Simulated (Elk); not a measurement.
## Cost against accuracy in the optics of BN

How far do the settings move the optical read-outs of BN? The cell comes from an older database entry, whose edges can differ from later determinations, mostly by under a per cent.

Program: Elk 11.2.3 (patched build). Level of theory: DFT, PBE, all-electron APW+lo, Dirac cores, scalar-relativistic bands, independent-particle optical response without local fields. Results are calculated unless marked as measured.

The database entry behind the starting cell has ideal inner coordinates that were not refined, so it need not match the best structure at ambient conditions.

## Step 1: The starting structure

It takes space group P6_3mc (No. 186, hexagonal). Conventional cell: a = 2.536 Å, b = 2.536 Å, c = 4.199 Å, α = 90.00°, β = 90.00°, γ = 120.00°. N has 4 B at 1.56 to 1.57 Å nearest. Nearest to B lie 4 N at 1.56 to 1.57 Å. Farther neighbours and most contacts between anions are not listed.

Structure file:

```cif
data_structure
_symmetry_space_group_name_H-M 'P 1'
_symmetry_Int_Tables_number 1
_cell_length_a 2.5360
_cell_length_b 2.5360
_cell_length_c 4.1990
_cell_angle_alpha 90.000
_cell_angle_beta 90.000
_cell_angle_gamma 120.000
_cell_volume 23.39
loop_
_atom_site_label
_atom_site_type_symbol
_atom_site_fract_x
_atom_site_fract_y
_atom_site_fract_z
_atom_site_occupancy
N1 N 0.33333 0.66667 0.87500 1
N2 N 0.66667 0.33333 0.37500 1
B3 B 0.33333 0.66667 0.50000 1
B4 B 0.66667 0.33333 0.00000 1
```

## Step 2: Ground state

The self-consistent density comes first; it also tells whether there is a gap, which decides the occupations and the need for a Drude term.

This step: DFT, PBE, all-electron APW+lo, Dirac cores, scalar-relativistic bands, ground state (Elk 11.2.3 (patched build)).

The input, elk.in:

```
tasks
  0
  120

xctype
  20

nempty
  9

lorbcnd
  .true.

rgkmax
  7.0

swidth
  0.0018375

maxscl
  100

epsengy
  1e-05

sppath
  './'

avec
  4.792345452051 0.000000000000 0.000000000000
  -2.396172726025 4.150292905192 0.000000000000
  0.000000000000 0.000000000000 7.934959997304

atoms
  2
  'N.in'
  2
  0.333333333300 0.666666666700 0.875000000000   0.000 0.000 0.000
  0.666666666700 0.333333333300 0.375000000000   0.000 0.000 0.000
  'B.in'
  2
  0.333333333300 0.666666666700 0.500000000000   0.000 0.000 0.000
  0.666666666700 0.333333333300 0.000000000000   0.000 0.000 0.000

ngridk
  12 12 7
```

Launch:

```console
> OMP_NUM_THREADS=4 elk
```

Numbers of over 12 decimals in the logs are rounded to 6 here.

Output:

```text
┌─────────────────────────┐
│ Elk code version 11.2.3 │
└─────────────────────────┘

All units are atomic (Hartree, Bohr, etc.)

┌─────────────────────────────────────────────────┐
│ Ground-state run starting from atomic densities │
└─────────────────────────────────────────────────┘

Lattice vectors :
   4.792345452       0.000000000       0.000000000
  -2.396172726       4.150292905       0.000000000
   0.000000000       0.000000000       7.934959997

Reciprocal lattice vectors :
   1.311087727      0.7569568523      -0.000000000
[...]
muffin-tins (core leakage)
  species : 1 (N)
[...]
species : 2 (B)
   atom 1                    :    3.301832248     (  0.7990865268E-03)
   atom 2                    :    3.301832248     (  0.7990865268E-03)
 total in muffin-tins        :    17.96723233
 total calculated charge     :    23.99828107
 total charge                :    24.00000000
 error                       :   0.1718928547E-02

┌──────────────────────────────┐
│ Self-consistent loop stopped │
└──────────────────────────────┘

Warning : core states of species 2 leak from the muffin-tin :   0.7990865268E-03

Wrote STATE.OUT
[key lines of the parts left out:]
total energy                :     -159.39078991924
```

Elapsed: 75 s, on 4 threads of Intel Xeon Platinum 8488C (Sapphire Rapids), shared host; peak memory 0.17 GiB.

This step gave:

| Property | Result |
| --- | --- |
| total energy | -159.4 Ha |
| Fermi energy | 10.72 eV |
| DOS at the Fermi level | 2.00e-9 states/eV/cell |
| gap on the k-mesh | 5.226 eV |
| direct gap on the mesh | 8.376 eV |

There is a gap, 5.23 eV on this mesh (points off the mesh can give less), so no carriers' term is needed.

## Step 3: Independent particles

The spectrum is a sum over vertical transitions between filled and empty bands at the fixed density, so many empty bands are needed.

This step: DFT, PBE, all-electron APW+lo, Dirac cores, scalar-relativistic bands, independent-particle optical response without local fields (Elk 11.2.3 (patched build)).

elk.in, as its differences from that of step 2:

```diff
@@ -1,4 +1,7 @@
 tasks
-  0
-  120
+  121
+
+optcomp
+  1 1
+  3 3
 
@@ -17,9 +20,7 @@
 swidth
-  0.0018375
+  0.0055124
 
-maxscl
-  100
-
-epsengy
-  1e-05
+wplot
+  400 100 0
+  0.0 0.51449
```

Launch:

```console
> OMP_NUM_THREADS=4 elk
```

Output:

```text
┌─────────────────────────────────┐
│ Elk code version 11.2.3 started │
└─────────────────────────────────┘

Info(readinput): the functional depends on the density's gradient
 muffin-tin radial points multiplied by    2.00000
 (not where nrmtscf is given)

┌────────────────────┐
│ Current task : 121 │
└────────────────────┘
Info(checkmt): changed muffin-tin radius of species 1 (N) from   1.8000 to   1.4446
Info(checkmt): changed muffin-tin radius of species 2 (B) from   1.8000 to   1.4446

Info(findsymcrys): atomic basis shift (lattice) :
  0.6666666667      0.3333333333      0.1250000000
See GEOMETRY.OUT for new atomic positions

Info(dielectric):
 dielectric tensor written to EPSILON_ij.OUT
 optical conductivity written to SIGMA_ij.OUT
 for components
  i = 1, j = 1
  i = 3, j = 3

┌──────────────────┐
│ Elk code stopped │
└──────────────────┘
```

It took 3.2 s on 4 threads; peak memory 0.04 GiB; 13 s of CPU time.

Read-outs, printed or worked out from the files:

```
electronic dielectric constant ε∞, mean over x, y and z (by symmetry where fewer were run) : 4.633
```

The Im ε has structure finer than the step of the table below, so its rows give means over 0.5 eV, whole bins alone (the curve runs from 0 to 14.0 eV). Peaks (eV: height): E ∥ x 10.71: 14.4, 11.76: 13.8; E ∥ z 10.57: 14.0, 13.34: 9.93.

Sum at mesh points, not converged in k; values under the direct gap are tails of Lorentzian lines. The Im ε by photon energy; means over each step:

```csv
photon energy (eV),E ∥ x,E ∥ z
0.5,0.00336,0.00380
1.0,0.00679,0.00768
1.5,0.0104,0.0118
2.0,0.0142,0.0161
2.5,0.0184,0.0209
3.0,0.0230,0.0263
3.5,0.0282,0.0326
4.0,0.0343,0.0399
4.5,0.0416,0.0487
5.0,0.0504,0.0598
5.5,0.0613,0.0739
6.0,0.0755,0.0929
6.5,0.0944,0.119
7.0,0.121,0.160
7.5,0.162,0.227
8.0,0.234,0.375
8.5,0.457,1.04
9.0,1.02,2.94
9.5,2.18,5.37
10.0,5.13,9.91
10.5,10.9,12.5
11.0,12.7,12.5
11.5,12.3,10.3
12.0,12.4,8.26
12.5,9.57,7.60
13.0,8.32,7.90
13.5,7.73,9.14
```

## Step 4: Scissors of 0.25 eV

The gap is opened by hand; the transitions move up and the static response falls.

elk.in, as its differences from that of step 3:

```diff
@@ -26,2 +26,5 @@
 
+scissor
+  0.009187
+
 sppath
```

Launch:

```console
> OMP_NUM_THREADS=4 elk
```

Output:

```text
┌─────────────────────────────────┐
│ Elk code version 11.2.3 started │
└─────────────────────────────────┘

Info(readinput): the functional depends on the density's gradient
 muffin-tin radial points multiplied by    2.00000
 (not where nrmtscf is given)

┌────────────────────┐
│ Current task : 121 │
└────────────────────┘
Info(checkmt): changed muffin-tin radius of species 1 (N) from   1.8000 to   1.4446
Info(checkmt): changed muffin-tin radius of species 2 (B) from   1.8000 to   1.4446

Info(findsymcrys): atomic basis shift (lattice) :
  0.6666666667      0.3333333333      0.1250000000
See GEOMETRY.OUT for new atomic positions

Info(dielectric):
 dielectric tensor written to EPSILON_ij.OUT
 optical conductivity written to SIGMA_ij.OUT
 for components
  i = 1, j = 1
  i = 3, j = 3

┌──────────────────┐
│ Elk code stopped │
└──────────────────┘
```

Wall time 3.2 s (4 threads); peak memory 0.04 GiB.

This step gave:

| Quantity | Value |
| --- | --- |
| electronic dielectric constant ε∞, mean over x, y and z (by symmetry where fewer were run) | 4.564 |

The runs together, line E ∥ x. Im ε, E ∥ x against photon energy; read off at these points:

```csv
photon energy (eV),base run,scissors of 0.25 eV
0.000,0,0
0.250,0.00167,0.00157
0.500,0.00336,0.00315
0.750,0.00506,0.00475
1.000,0.00678,0.00637
1.250,0.00855,0.00803
1.500,0.0104,0.00973
1.750,0.0122,0.0115
2.000,0.0142,0.0133
2.250,0.0162,0.0152
2.500,0.0183,0.0172
2.750,0.0206,0.0192
3.000,0.0230,0.0214
3.250,0.0255,0.0238
3.500,0.0282,0.0263
3.750,0.0311,0.0289
4.000,0.0343,0.0318
4.250,0.0377,0.0350
4.500,0.0415,0.0384
4.750,0.0457,0.0421
5.000,0.0503,0.0463
5.250,0.0554,0.0508
5.500,0.0612,0.0560
5.750,0.0678,0.0617
6.000,0.0753,0.0683
6.250,0.0839,0.0758
6.500,0.0941,0.0844
6.750,0.106,0.0945
7.000,0.120,0.106
7.250,0.138,0.121
7.500,0.160,0.139
7.750,0.189,0.161
8.000,0.230,0.190
8.250,0.295,0.230
8.500,0.443,0.296
8.750,0.657,0.443
9.000,1.00,0.658
9.250,1.45,1.00
9.500,2.19,1.45
9.750,3.06,2.19
10.000,5.25,3.06
10.250,7.10,5.25
10.500,10.6,7.09
10.710,14.4,9.85
10.750,14.3,10.6
10.955,13.0,14.4
11.000,12.7,14.3
11.250,11.6,12.7
11.500,11.8,11.6
11.750,13.7,11.8
12.000,12.6,13.7
12.250,10.4,12.6
12.500,9.74,10.4
12.750,8.60,9.73
13.000,8.75,8.60
13.250,7.56,8.75
13.500,7.69,7.56
13.750,7.64,7.69
```

ε∞ goes from 4.63 to 4.56, at about the same cost with the bands' step included (this step alone took 3.2 s, against 3.2 s).

## Step 5: Scissors of 0.5 eV

elk.in, as its differences from that of step 4:

```diff
@@ -27,3 +27,3 @@
 scissor
-  0.009187
+  0.018375
```

Launch:

```console
> OMP_NUM_THREADS=4 elk
```

Output:

```text
┌─────────────────────────────────┐
│ Elk code version 11.2.3 started │
└─────────────────────────────────┘

Info(readinput): the functional depends on the density's gradient
 muffin-tin radial points multiplied by    2.00000
 (not where nrmtscf is given)

┌────────────────────┐
│ Current task : 121 │
└────────────────────┘
Info(checkmt): changed muffin-tin radius of species 1 (N) from   1.8000 to   1.4446
Info(checkmt): changed muffin-tin radius of species 2 (B) from   1.8000 to   1.4446

Info(findsymcrys): atomic basis shift (lattice) :
  0.6666666667      0.3333333333      0.1250000000
See GEOMETRY.OUT for new atomic positions

Info(dielectric):
 dielectric tensor written to EPSILON_ij.OUT
 optical conductivity written to SIGMA_ij.OUT
 for components
  i = 1, j = 1
  i = 3, j = 3

┌──────────────────┐
│ Elk code stopped │
└──────────────────┘
```

Elapsed: 3.2 s, on 4 threads; peak memory 0.04 GiB; 13 s of CPU time.

This step gave:

| Item | Value |
| --- | --- |
| electronic dielectric constant ε∞, mean over x, y and z (by symmetry where fewer were run) | 4.497 |

The runs together, line E ∥ x. The Im ε, E ∥ x by photon energy; read off at these points:

```csv
photon energy (eV),base run,scissors of 0.5 eV
0.000,0,0
0.250,0.00167,0.00148
0.500,0.00336,0.00297
0.750,0.00506,0.00447
1.000,0.00678,0.00599
1.250,0.00855,0.00755
1.500,0.0104,0.00914
1.750,0.0122,0.0108
2.000,0.0142,0.0125
2.250,0.0162,0.0142
2.500,0.0183,0.0161
2.750,0.0206,0.0180
3.000,0.0230,0.0201
3.250,0.0255,0.0222
3.500,0.0282,0.0245
3.750,0.0311,0.0270
4.000,0.0343,0.0296
4.250,0.0377,0.0325
4.500,0.0415,0.0356
4.750,0.0457,0.0390
5.000,0.0503,0.0427
5.250,0.0554,0.0468
5.500,0.0612,0.0514
5.750,0.0678,0.0565
6.000,0.0753,0.0622
6.250,0.0839,0.0687
6.500,0.0941,0.0762
6.750,0.106,0.0848
7.000,0.120,0.0949
7.250,0.138,0.107
7.500,0.160,0.121
7.750,0.189,0.139
8.000,0.230,0.161
8.250,0.295,0.190
8.500,0.443,0.231
8.750,0.657,0.296
9.000,1.00,0.443
9.250,1.45,0.658
9.500,2.19,1.00
9.750,3.06,1.45
10.000,5.25,2.19
10.250,7.10,3.05
10.500,10.6,5.25
10.710,14.4,6.73
10.750,14.3,7.10
11.000,12.7,10.6
11.200,11.5,14.4
11.250,11.6,14.3
11.500,11.8,12.7
11.750,13.7,11.6
12.000,12.6,11.8
12.250,10.4,13.8
12.500,9.74,12.6
12.750,8.60,10.4
13.000,8.75,9.73
13.250,7.56,8.60
13.500,7.69,8.75
13.750,7.64,7.56
```

ε∞ goes from 4.63 to 4.50, at about the same cost with the bands' step included (this step alone took 3.2 s, against 3.2 s).

## Step 6: Scissors of 0.75 eV

elk.in, as its differences from that of step 5:

```diff
@@ -27,3 +27,3 @@
 scissor
-  0.018375
+  0.027562
```

Launch:

```console
> OMP_NUM_THREADS=4 elk
```

Output:

```text
┌─────────────────────────────────┐
│ Elk code version 11.2.3 started │
└─────────────────────────────────┘

Info(readinput): the functional depends on the density's gradient
 muffin-tin radial points multiplied by    2.00000
 (not where nrmtscf is given)

┌────────────────────┐
│ Current task : 121 │
└────────────────────┘
Info(checkmt): changed muffin-tin radius of species 1 (N) from   1.8000 to   1.4446
Info(checkmt): changed muffin-tin radius of species 2 (B) from   1.8000 to   1.4446

Info(findsymcrys): atomic basis shift (lattice) :
  0.6666666667      0.3333333333      0.1250000000
See GEOMETRY.OUT for new atomic positions

Info(dielectric):
 dielectric tensor written to EPSILON_ij.OUT
 optical conductivity written to SIGMA_ij.OUT
 for components
  i = 1, j = 1
  i = 3, j = 3

┌──────────────────┐
│ Elk code stopped │
└──────────────────┘
```

Elapsed: 3.2 s, on 4 threads; peak memory 0.03 GiB.

Read-outs, printed or worked out from the files:

```
electronic dielectric constant ε∞, mean over x, y and z (by symmetry where fewer were run) : 4.433
```

The Im ε, E ∥ x has structure finer than the step of the table below, so its rows give means over 0.5 eV, whole bins alone (the curve runs from 0 to 14.0 eV). Peaks (eV: height): base run 10.71: 14.4, 11.76: 13.8; scissors of 0.75 eV 11.48: 14.4, 12.53: 13.8.

The runs together, line E ∥ x. Table of Im ε, E ∥ x by photon energy; means over each step:

```csv
photon energy (eV),base run,scissors of 0.75 eV
0.5,0.00336,0.00280
1.0,0.00679,0.00565
1.5,0.0104,0.00861
2.0,0.0142,0.0117
2.5,0.0184,0.0151
3.0,0.0230,0.0188
3.5,0.0282,0.0230
4.0,0.0343,0.0277
4.5,0.0416,0.0331
5.0,0.0504,0.0396
5.5,0.0613,0.0474
6.0,0.0755,0.0570
6.5,0.0944,0.0693
7.0,0.121,0.0855
7.5,0.162,0.108
8.0,0.234,0.140
8.5,0.457,0.192
9.0,1.02,0.309
9.5,2.18,0.690
10.0,5.13,1.52
10.5,10.9,3.30
11.0,12.7,7.46
11.5,12.3,13.3
12.0,12.4,11.9
12.5,9.57,13.1
13.0,8.32,10.6
13.5,7.73,9.02
```

ε∞ goes from 4.63 to 4.43, at about the same cost with the bands' step included (this step alone took 3.2 s, against 3.2 s).

## Step 7: Scissors of 1 eV

elk.in, as its differences from that of step 6:

```diff
@@ -27,3 +27,3 @@
 scissor
-  0.027562
+  0.036749
```

Launch:

```console
> OMP_NUM_THREADS=4 elk
```

Output:

```text
┌─────────────────────────────────┐
│ Elk code version 11.2.3 started │
└─────────────────────────────────┘

Info(readinput): the functional depends on the density's gradient
 muffin-tin radial points multiplied by    2.00000
 (not where nrmtscf is given)

┌────────────────────┐
│ Current task : 121 │
└────────────────────┘
Info(checkmt): changed muffin-tin radius of species 1 (N) from   1.8000 to   1.4446
Info(checkmt): changed muffin-tin radius of species 2 (B) from   1.8000 to   1.4446

Info(findsymcrys): atomic basis shift (lattice) :
  0.6666666667      0.3333333333      0.1250000000
See GEOMETRY.OUT for new atomic positions

Info(dielectric):
 dielectric tensor written to EPSILON_ij.OUT
 optical conductivity written to SIGMA_ij.OUT
 for components
  i = 1, j = 1
  i = 3, j = 3

┌──────────────────┐
│ Elk code stopped │
└──────────────────┘
```

Wall time 3.2 s (4 threads); peak memory 0.03 GiB.

Read-outs, printed or worked out from the files:

- electronic dielectric constant ε∞, mean over x, y and z (by symmetry where fewer were run): 4.372

The Im ε, E ∥ x has structure finer than the step of the table below, so its rows give means over 0.5 eV, whole bins alone (the curve runs from 0 to 14.0 eV). Peaks (eV: height): base run 10.71: 14.4, 11.76: 13.8; scissors of 1 eV 11.72: 14.4, 12.78: 13.8.

The runs together, line E ∥ x. Table of Im ε, E ∥ x by photon energy; means over each step:

```csv
photon energy (eV),base run,scissors of 1 eV
0.5,0.00336,0.00264
1.0,0.00679,0.00533
1.5,0.0104,0.00811
2.0,0.0142,0.0111
2.5,0.0184,0.0142
3.0,0.0230,0.0177
3.5,0.0282,0.0215
4.0,0.0343,0.0258
4.5,0.0416,0.0309
5.0,0.0504,0.0367
5.5,0.0613,0.0438
6.0,0.0755,0.0524
6.5,0.0944,0.0632
7.0,0.121,0.0772
7.5,0.162,0.0960
8.0,0.234,0.122
8.5,0.457,0.163
9.0,1.02,0.235
9.5,2.18,0.459
10.0,5.13,1.02
10.5,10.9,2.18
11.0,12.7,5.13
11.5,12.3,10.9
12.0,12.4,12.7
12.5,9.57,12.3
13.0,8.32,12.4
13.5,7.73,9.57
```

ε∞ goes from 4.63 to 4.37, at about the same cost with the bands' step included (this step alone took 3.2 s, against 3.2 s).

## Step 8: Scissors of 1.5 eV

A scissors shift moves all empty bands up rigidly, as a cheap stand-in for the quasiparticle correction.

elk.in, as its differences from that of step 7:

```diff
@@ -27,3 +27,3 @@
 scissor
-  0.036749
+  0.055124
```

Launch:

```console
> OMP_NUM_THREADS=4 elk
```

Output:

```text
┌─────────────────────────────────┐
│ Elk code version 11.2.3 started │
└─────────────────────────────────┘

Info(readinput): the functional depends on the density's gradient
 muffin-tin radial points multiplied by    2.00000
 (not where nrmtscf is given)

┌────────────────────┐
│ Current task : 121 │
└────────────────────┘
Info(checkmt): changed muffin-tin radius of species 1 (N) from   1.8000 to   1.4446
Info(checkmt): changed muffin-tin radius of species 2 (B) from   1.8000 to   1.4446

Info(findsymcrys): atomic basis shift (lattice) :
  0.6666666667      0.3333333333      0.1250000000
See GEOMETRY.OUT for new atomic positions

Info(dielectric):
 dielectric tensor written to EPSILON_ij.OUT
 optical conductivity written to SIGMA_ij.OUT
 for components
  i = 1, j = 1
  i = 3, j = 3

┌──────────────────┐
│ Elk code stopped │
└──────────────────┘
```

Wall time 3.3 s (4 threads); peak memory 0.04 GiB; 13 s of CPU time.

Numbers from this step:

```
electronic dielectric constant ε∞, mean over x, y and z (by symmetry where fewer were run) : 4.255
```

The Im ε, E ∥ x has structure finer than the step of the table below, so its rows give means over 0.5 eV, whole bins alone (the curve runs from 0 to 14.0 eV). Peaks (eV: height): base run 10.71: 14.4, 11.76: 13.8; scissors of 1.5 eV 12.21: 14.4, 13.27: 13.8.

The runs together, line E ∥ x. Im ε, E ∥ x against photon energy; means over each step:

```csv
photon energy (eV),base run,scissors of 1.5 eV
0.5,0.00336,0.00236
1.0,0.00679,0.00475
1.5,0.0104,0.00723
2.0,0.0142,0.00984
2.5,0.0184,0.0126
3.0,0.0230,0.0156
3.5,0.0282,0.0190
4.0,0.0343,0.0227
4.5,0.0416,0.0269
5.0,0.0504,0.0319
5.5,0.0613,0.0377
6.0,0.0755,0.0446
6.5,0.0944,0.0532
7.0,0.121,0.0639
7.5,0.162,0.0779
8.0,0.234,0.0966
8.5,0.457,0.123
9.0,1.02,0.163
9.5,2.18,0.236
10.0,5.13,0.459
10.5,10.9,1.02
11.0,12.7,2.18
11.5,12.3,5.13
12.0,12.4,10.9
12.5,9.57,12.7
13.0,8.32,12.3
13.5,7.73,12.4
```

ε∞ goes from 4.63 to 4.26, at about the same cost with the bands' step included (this step alone took 3.3 s, against 3.2 s).

## Step 9: Scissors of 2 eV

elk.in, as its differences from that of step 8:

```diff
@@ -27,3 +27,3 @@
 scissor
-  0.055124
+  0.073499
```

Launch:

```console
> OMP_NUM_THREADS=4 elk
```

Output:

```text
┌─────────────────────────────────┐
│ Elk code version 11.2.3 started │
└─────────────────────────────────┘

Info(readinput): the functional depends on the density's gradient
 muffin-tin radial points multiplied by    2.00000
 (not where nrmtscf is given)

┌────────────────────┐
│ Current task : 121 │
└────────────────────┘
Info(checkmt): changed muffin-tin radius of species 1 (N) from   1.8000 to   1.4446
Info(checkmt): changed muffin-tin radius of species 2 (B) from   1.8000 to   1.4446

Info(findsymcrys): atomic basis shift (lattice) :
  0.6666666667      0.3333333333      0.1250000000
See GEOMETRY.OUT for new atomic positions

Info(dielectric):
 dielectric tensor written to EPSILON_ij.OUT
 optical conductivity written to SIGMA_ij.OUT
 for components
  i = 1, j = 1
  i = 3, j = 3

┌──────────────────┐
│ Elk code stopped │
└──────────────────┘
```

The job ended after 3.3 s (4 threads; peak memory 0.03 GiB; 13 s of CPU time).

This step gave:

| Item | Value |
| --- | --- |
| electronic dielectric constant ε∞, mean over x, y and z (by symmetry where fewer were run) | 4.147 |

The Im ε, E ∥ x has structure finer than the step of the table below, so its rows give means over 0.5 eV, whole bins alone (the curve runs from 0 to 14.0 eV). Peaks (eV: height): base run 10.71: 14.4, 11.76: 13.8; scissors of 2 eV 12.71: 14.4, 13.79: 13.8.

The runs together, line E ∥ x. Table of Im ε, E ∥ x by photon energy; means over each step:

```csv
photon energy (eV),base run,scissors of 2 eV
0.5,0.00336,0.00212
1.0,0.00679,0.00426
1.5,0.0104,0.00648
2.0,0.0142,0.00880
2.5,0.0184,0.0113
3.0,0.0230,0.0139
3.5,0.0282,0.0168
4.0,0.0343,0.0201
4.5,0.0416,0.0237
5.0,0.0504,0.0279
5.5,0.0613,0.0327
6.0,0.0755,0.0385
6.5,0.0944,0.0454
7.0,0.121,0.0539
7.5,0.162,0.0646
8.0,0.234,0.0785
8.5,0.457,0.0972
9.0,1.02,0.124
9.5,2.18,0.164
10.0,5.13,0.236
10.5,10.9,0.460
11.0,12.7,1.02
11.5,12.3,2.18
12.0,12.4,5.13
12.5,9.57,10.9
13.0,8.32,12.7
13.5,7.73,12.3
```

ε∞ goes from 4.63 to 4.15, at about the same cost with the bands' step included (this step alone took 3.3 s, against 3.2 s).

(Part 1 of 2 ends here.)

[Machine, clock and banner lines and Python warnings are left out of the logs.]

[Logs are printed without paths, hosts, clocks, repeated set-up lines and the standing remarks that a program may print on its own settings, such as how far it seeks lower states.]

[Hosts, paths, dates, database ids (printed as entryN), source tags and the programs' standing remarks are cut or masked in the printed files.]
